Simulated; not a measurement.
**LaB6: what the settings do to the optical spectrum**

How far do the settings move the optical read-outs of LaB6?

Program: an electronic-structure code. Level of theory: DFT, PBE, plane-wave PAW, default files, scalar-relativistic, independent-particle optical response without local fields. Results are calculated unless marked as measured.

Report form: the programs' logs are mostly left out.

### Step 1. Starting point

Symmetry: Pm-3m, No. 221, cubic system. The conventional cell has a = 4.157 Å, b = 4.157 Å, c = 4.157 Å, α = 90.00°, β = 90.00°, γ = 90.00°. Nearest to La lie 24 B at 3.05 Å. Nearest to B lie 6 B at 1.64 to 2.51 Å and 4 La at 3.05 Å. Farther neighbours are not listed.

### Step 2. Spectrum

With the density converged, the vertical transitions are summed over the zone.

Contents of input.yaml:

```yaml
crystal:
  lattice:
    - [4.157, 0.0, 0.0]
    - [0.0, 4.157, 0.0]
    - [0.0, 0.0, 4.157]
  atoms:
    - { symbol: La, position: [0.0, 0.0, 0.0] }
    - { symbol: B, position: [0.5, 0.5, 0.8025] }
    - { symbol: B, position: [0.5, 0.5, 0.1975] }
    - { symbol: B, position: [0.5, 0.8025, 0.5] }
    - { symbol: B, position: [0.8025, 0.5, 0.5] }
    - { symbol: B, position: [0.5, 0.1975, 0.5] }
    - { symbol: B, position: [0.1975, 0.5, 0.5] }
kpoints:
  mp_grid: { grid: [6, 6, 6] }
scf:
  occupations: { method: fermi_dirac, width: 0.05 }
hamiltonian:
  xc: pbe
  pseudopotentials: { kind: paw }
output:
  optics:
    e_range: [0, 14]
    de: 0.05
    sigma: 0.15
    drude_damping: 0.1
    nscf_kmesh: { grid: [6, 6, 6] }
    bands: { spectra_wanted_up_to: 14 }
```

Launch:

```sh
$ dft run input.yaml --threads 4 --pin off --max-ram 8192MiB --backend cpu --events-out ev --progress --plain --runs-dir out
```

Wall time 50 s (4 threads of Arm Neoverse V1, shared host); peak memory 0.94 GiB; 2.9 min of CPU time.

Read-outs, printed or worked out from the files:

| Quantity | Value |
| --- | --- |
| main peak of the optical conductivity above 1 eV, first axis | 6.363 eV |
| Drude plasma energy, first axis | 5.300 eV |
| bands summed | 48 |
| spectra valid up to | 18.21 eV |
| program's estimate of the k-sum error in Im epsilon | 0.15 % |
| electrons in the f-sum | 25.89 |

The Im ε, any direction has structure finer than the step of the table below, so its rows give means over 0.5 eV, whole bins alone (the curve runs from 0.3 to 14 eV). Peaks (eV: height): 3.05: 9.55, 4.50: 10.9, 6.35: 9.36, 10.05: 5.09.

The Im ε, any direction by photon energy; means over each step:

photon energy (eV), Im ε, any direction and a bar from the least value:
```
      1.0          4 #########
      1.5          1 
      2.0          5 ##########
      2.5          7 #################
      3.0          9 ########################
      3.5          8 #####################
      4.0          9 #########################
      4.5         11 ##############################
      5.0          9 ########################
      5.5          6 ###############
      6.0          7 #################
      6.5          9 ########################
      7.0          8 ####################
      7.5          6 ##############
      8.0          6 ###############
      8.5          6 ###############
      9.0          4 #########
      9.5          4 ########
     10.0          5 ###########
     10.5          5 ##########
     11.0          4 #########
     11.5          3 ######
     12.0          3 ####
     12.5          2 ##
     13.0          2 #
     13.5          2 #
```

### Step 3. Functional LDA

Another local or semilocal functional on the same cell shows how much of the result is the choice of functional.

This step: DFT, LDA, plane-wave PAW, default files, scalar-relativistic, independent-particle optical response without local fields.

input.yaml: that of step 2 with these lines changed.

```diff
@@ -18,3 +18,3 @@
 hamiltonian:
-  xc: pbe
+  xc: lda
   pseudopotentials: { kind: paw }
```

Wall time 50 s (4 threads); peak memory 0.95 GiB; 3 min of CPU time.

This step gave:

| Quantity | Value |
| --- | --- |
| main peak of the optical conductivity above 1 eV, first axis | 6.340 eV |
| Drude plasma energy, first axis | 5.280 eV |
| spectra valid up to | 18.17 eV |
| electrons in the f-sum | 25.83 |

The Im ε has structure finer than the step of the table below, so its rows give means over 0.5 eV, whole bins alone (the curve runs from 0.3 to 14 eV). Peaks (eV: height): base run 3.05: 9.55, 4.50: 10.9, 6.35: 9.36, 10.05: 5.09; functional LDA 3.00: 9.18, 4.40: 10.9, 6.30: 9.25, 10.15: 5.00.

The runs together. The Im ε by photon energy; means over each step:

| photon energy (eV) | base run | functional LDA |
| --- | --- | --- |
| 1.0 | 4.24 | 4.24 |
| 1.5 | 1.49 | 1.57 |
| 2.0 | 4.65 | 5.08 |
| 2.5 | 6.71 | 6.92 |
| 3.0 | 8.77 | 8.60 |
| 3.5 | 7.91 | 8.00 |
| 4.0 | 9.36 | 9.66 |
| 4.5 | 10.8 | 10.8 |
| 5.0 | 9.01 | 8.82 |
| 5.5 | 6.09 | 5.95 |
| 6.0 | 6.64 | 6.83 |
| 6.5 | 8.87 | 8.79 |
| 7.0 | 7.72 | 7.71 |
| 7.5 | 5.83 | 5.83 |
| 8.0 | 6.06 | 6.06 |
| 8.5 | 6.03 | 5.92 |
| 9.0 | 4.31 | 4.20 |
| 9.5 | 3.84 | 3.58 |
| 10.0 | 4.88 | 4.70 |
| 10.5 | 4.60 | 4.58 |
| 11.0 | 4.30 | 4.41 |
| 11.5 | 3.45 | 3.57 |
| 12.0 | 2.73 | 2.75 |
| 12.5 | 2.20 | 2.19 |
| 13.0 | 1.92 | 1.97 |
| 13.5 | 1.72 | 1.73 |

The conductivity's main peak above 1 eV goes from 6.36 to 6.34 eV and the Drude plasma energy along the first axis goes from 5.30 to 5.28 eV, at about the same cost.

### Step 4. Functional r2SCAN

r2SCAN is a meta-GGA; through the kinetic-energy density it tends to open gaps somewhat over a GGA.

This step: DFT, r2SCAN, plane-wave PAW, default files, scalar-relativistic, independent-particle optical response without local fields.

input.yaml: that of step 3 with these lines changed.

```diff
@@ -18,3 +18,3 @@
 hamiltonian:
-  xc: lda
+  xc: r2scan
   pseudopotentials: { kind: paw }
```

Run time: 79 s. Hardware: 4 threads; peak memory 1.1 GiB.

Numbers from this step:

| Property | Result |
| --- | --- |
| main peak of the optical conductivity above 1 eV, first axis | 6.714 eV |
| centre of weight of the strongest loss peak in the window | 1.731 eV |
| Drude plasma energy, first axis | 5.457 eV |
| bands summed | 46 |
| spectra valid up to | 18.01 eV |
| program's estimate of the k-sum error in Im epsilon | 0.21 % |
| electrons in the f-sum | 27.09 |

The runs together. Im ε against photon energy; read off at these points:

| photon energy (eV) | base run | functional r2SCAN |
| --- | --- | --- |
| 0.500 | 35.2 | 39.8 |
| 0.750 | 8.96 | 9.87 |
| 1.000 | 3.68 | 4.01 |
| 1.250 | 1.93 | 2.06 |
| 1.500 | 1.30 | 1.27 |
| 1.750 | 1.95 | 1.10 |
| 2.000 | 4.98 | 2.50 |
| 2.250 | 6.55 | 4.85 |
| 2.500 | 6.70 | 5.85 |
| 2.750 | 7.03 | 5.84 |
| 3.000 | 9.54 | 6.79 |
| 3.050 | 9.55 | 7.55 |
| 3.250 | 8.41 | 9.76 |
| 3.500 | 7.70 | 8.03 |
| 3.750 | 8.28 | 7.01 |
| 4.000 | 9.40 | 7.38 |
| 4.250 | 10.3 | 8.33 |
| 4.500 | 10.9 | 9.14 |
| 4.750 | 10.8 | 10.0 |
| 4.950 | 9.40 | 10.4 |
| 5.000 | 8.93 | 10.4 |
| 5.250 | 7.29 | 8.97 |
| 5.500 | 5.88 | 7.41 |
| 5.750 | 5.50 | 6.23 |
| 6.000 | 6.23 | 5.30 |
| 6.250 | 9.00 | 5.29 |
| 6.350 | 9.36 | 5.68 |
| 6.500 | 8.83 | 7.28 |
| 6.750 | 8.41 | 8.64 |
| 7.000 | 7.84 | 8.03 |
| 7.250 | 6.60 | 7.48 |
| 7.500 | 5.72 | 6.86 |
| 7.750 | 5.49 | 5.73 |
| 8.000 | 6.20 | 5.14 |
| 8.250 | 6.35 | 5.01 |
| 8.400 | 6.43 | 5.57 |
| 8.500 | 6.23 | 5.95 |
| 8.750 | 5.17 | 6.34 |
| 9.000 | 4.23 | 6.05 |
| 9.250 | 3.67 | 5.08 |
| 9.500 | 3.79 | 4.06 |
| 9.750 | 4.33 | 3.77 |
| 10.000 | 5.06 | 3.99 |
| 10.050 | 5.09 | 4.07 |
| 10.250 | 4.91 | 4.50 |
| 10.500 | 4.42 | 4.94 |
| 10.750 | 4.83 | 4.53 |
| 11.000 | 4.28 | 3.94 |
| 11.250 | 3.64 | 4.54 |
| 11.500 | 3.51 | 4.26 |
| 11.750 | 3.12 | 3.43 |
| 12.000 | 2.71 | 3.04 |
| 12.250 | 2.41 | 3.13 |
| 12.500 | 2.22 | 2.83 |
| 12.750 | 1.96 | 2.54 |
| 13.000 | 1.90 | 2.30 |
| 13.250 | 1.92 | 2.12 |
| 13.500 | 1.72 | 1.94 |
| 13.750 | 1.54 | 1.78 |
| 14.000 | 1.39 | 1.83 |

The conductivity's main peak above 1 eV goes from 6.36 to 6.71 eV and the Drude plasma energy along the first axis goes from 5.30 to 5.46 eV, at 1.6 times the base run's time.

### Step 5. Spin-orbit coupling

Does spin-orbit coupling matter here? It needs spinor wave functions, so it costs several times more.

This step: DFT, PBE, plane-wave PAW, default files, with spin-orbit coupling, independent-particle optical response without local fields.

input.yaml: that of step 4 with these lines changed.

```diff
@@ -18,4 +18,7 @@
 hamiltonian:
-  xc: r2scan
-  pseudopotentials: { kind: paw }
+  xc: pbe
+  pseudopotentials: { kind: paw_fr }
+magnetization:
+  noncollinear: true
+  spin_orbit: true
 output:
```

The job ended after 9.4 min (4 threads; peak memory 2.1 GiB; 36 min of CPU time).

Numbers from this step:

```
main peak of the optical conductivity above 1 eV, first axis : 6.363 eV
Drude plasma energy, first axis                              : 5.311 eV
bands summed                                                 : 95
spectra valid up to                                          : 18.22 eV
program's estimate of the k-sum error in Im epsilon          : 0.12 %
electrons in the f-sum                                       : 25.85
```

The runs together. Im ε against photon energy; read off at these points:

| photon energy (eV) | base run | spin-orbit coupling |
| --- | --- | --- |
| 0.500 | 35.2 | 35.0 |
| 0.750 | 8.96 | 8.97 |
| 1.000 | 3.68 | 3.70 |
| 1.250 | 1.93 | 1.94 |
| 1.500 | 1.30 | 1.33 |
| 1.750 | 1.95 | 2.02 |
| 2.000 | 4.98 | 4.98 |
| 2.250 | 6.55 | 6.19 |
| 2.500 | 6.70 | 6.57 |
| 2.750 | 7.03 | 7.03 |
| 3.000 | 9.54 | 9.47 |
| 3.050 | 9.55 | 9.54 |
| 3.250 | 8.41 | 8.54 |
| 3.500 | 7.70 | 7.77 |
| 3.750 | 8.28 | 8.33 |
| 4.000 | 9.40 | 9.40 |
| 4.250 | 10.3 | 10.1 |
| 4.500 | 10.9 | 10.8 |
| 4.550 | 10.9 | 10.8 |
| 4.750 | 10.8 | 10.7 |
| 5.000 | 8.93 | 9.06 |
| 5.250 | 7.29 | 7.41 |
| 5.500 | 5.88 | 5.97 |
| 5.750 | 5.50 | 5.57 |
| 6.000 | 6.23 | 6.22 |
| 6.250 | 9.00 | 8.90 |
| 6.350 | 9.36 | 9.25 |
| 6.500 | 8.83 | 8.75 |
| 6.750 | 8.41 | 8.37 |
| 7.000 | 7.84 | 7.83 |
| 7.250 | 6.60 | 6.65 |
| 7.500 | 5.72 | 5.76 |
| 7.750 | 5.49 | 5.52 |
| 8.000 | 6.20 | 6.19 |
| 8.250 | 6.35 | 6.38 |
| 8.400 | 6.43 | 6.41 |
| 8.500 | 6.23 | 6.19 |
| 8.750 | 5.17 | 5.13 |
| 9.000 | 4.23 | 4.33 |
| 9.250 | 3.67 | 3.61 |
| 9.500 | 3.79 | 3.82 |
| 9.750 | 4.33 | 4.33 |
| 10.000 | 5.06 | 5.09 |
| 10.050 | 5.09 | 5.12 |
| 10.250 | 4.91 | 4.90 |
| 10.500 | 4.42 | 4.41 |
| 10.750 | 4.83 | 4.83 |
| 11.000 | 4.28 | 4.29 |
| 11.250 | 3.64 | 3.65 |
| 11.500 | 3.51 | 3.52 |
| 11.750 | 3.12 | 3.12 |
| 12.000 | 2.71 | 2.72 |
| 12.250 | 2.41 | 2.41 |
| 12.500 | 2.22 | 2.22 |
| 12.750 | 1.96 | 1.95 |
| 13.000 | 1.90 | 1.90 |
| 13.250 | 1.92 | 1.92 |
| 13.500 | 1.72 | 1.73 |
| 13.750 | 1.54 | 1.54 |
| 14.000 | 1.39 | 1.39 |

The conductivity's main peak above 1 eV stays at 6.36 eV and the Drude plasma energy along the first axis goes from 5.30 to 5.31 eV, at 11 times the base run's time.

### Step 6. Cost and result

Times are for 4 threads of Arm Neoverse V1, shared host. The runs compared:

| no. | run | Drude plasma energy, first axis (eV) | main peak of the optical conductivity above 1 eV, first axis (eV) | time | memory (GiB) |
| --- | --- | --- | --- | --- | --- |
| 1 | spectrum | 5.300 | 6.363 | 50 s | 0.94 |
| 2 | functional LDA | 5.280 | 6.340 | 50 s | 0.95 |
| 3 | functional r2SCAN | 5.457 | 6.714 | 79 s | 1.1 |
| 4 | spin-orbit coupling | 5.311 | 6.363 | 9.4 min | 2.1 |

### Step 7. What came out

| Item | Value |
| --- | --- |
| main peak of the optical conductivity above 1 eV, first axis | 6.36 eV |
| Drude plasma energy, first axis | 5.30 eV |

**Reading.** The Drude plasma energy along the first axis moves most in “functional r2SCAN” (+3 %). It changes by under 1 % in “functional LDA” and “spin-orbit coupling”. Along x the bare Drude plasma energy is 5.3 eV; Re ε first rises through zero at 1.60 eV, far lower, because interband transitions screen the carriers. Across the runs of step 6 the Drude plasma energy, first axis runs from 5.28 eV (functional LDA) to 5.46 eV (functional r2SCAN), while the wall time spans a factor of 11. In the base run ε includes the program's bounded estimate of what the bands above those summed add. The carriers' damping of 0.1 eV is typed, not computed; at 0.8 eV the carriers give 74 % of Im ε along the first axis; the rest comes from the sum over bands, which at low energy also holds close bands and the noise of the mesh. Spin-orbit coupling is left out of the base run although heavy atoms are present. The Fermi-Dirac width of 0.05 eV acts as an electron temperature of 580 K in the carriers' term.

[Logs are printed without paths, hosts, clocks, repeated set-up lines and the standing remarks that a program may print on its own settings, such as how far it seeks lower states.]

[Hosts, paths, dates, database ids (printed as entryN), source tags and the programs' standing remarks are cut or masked in the printed files.]
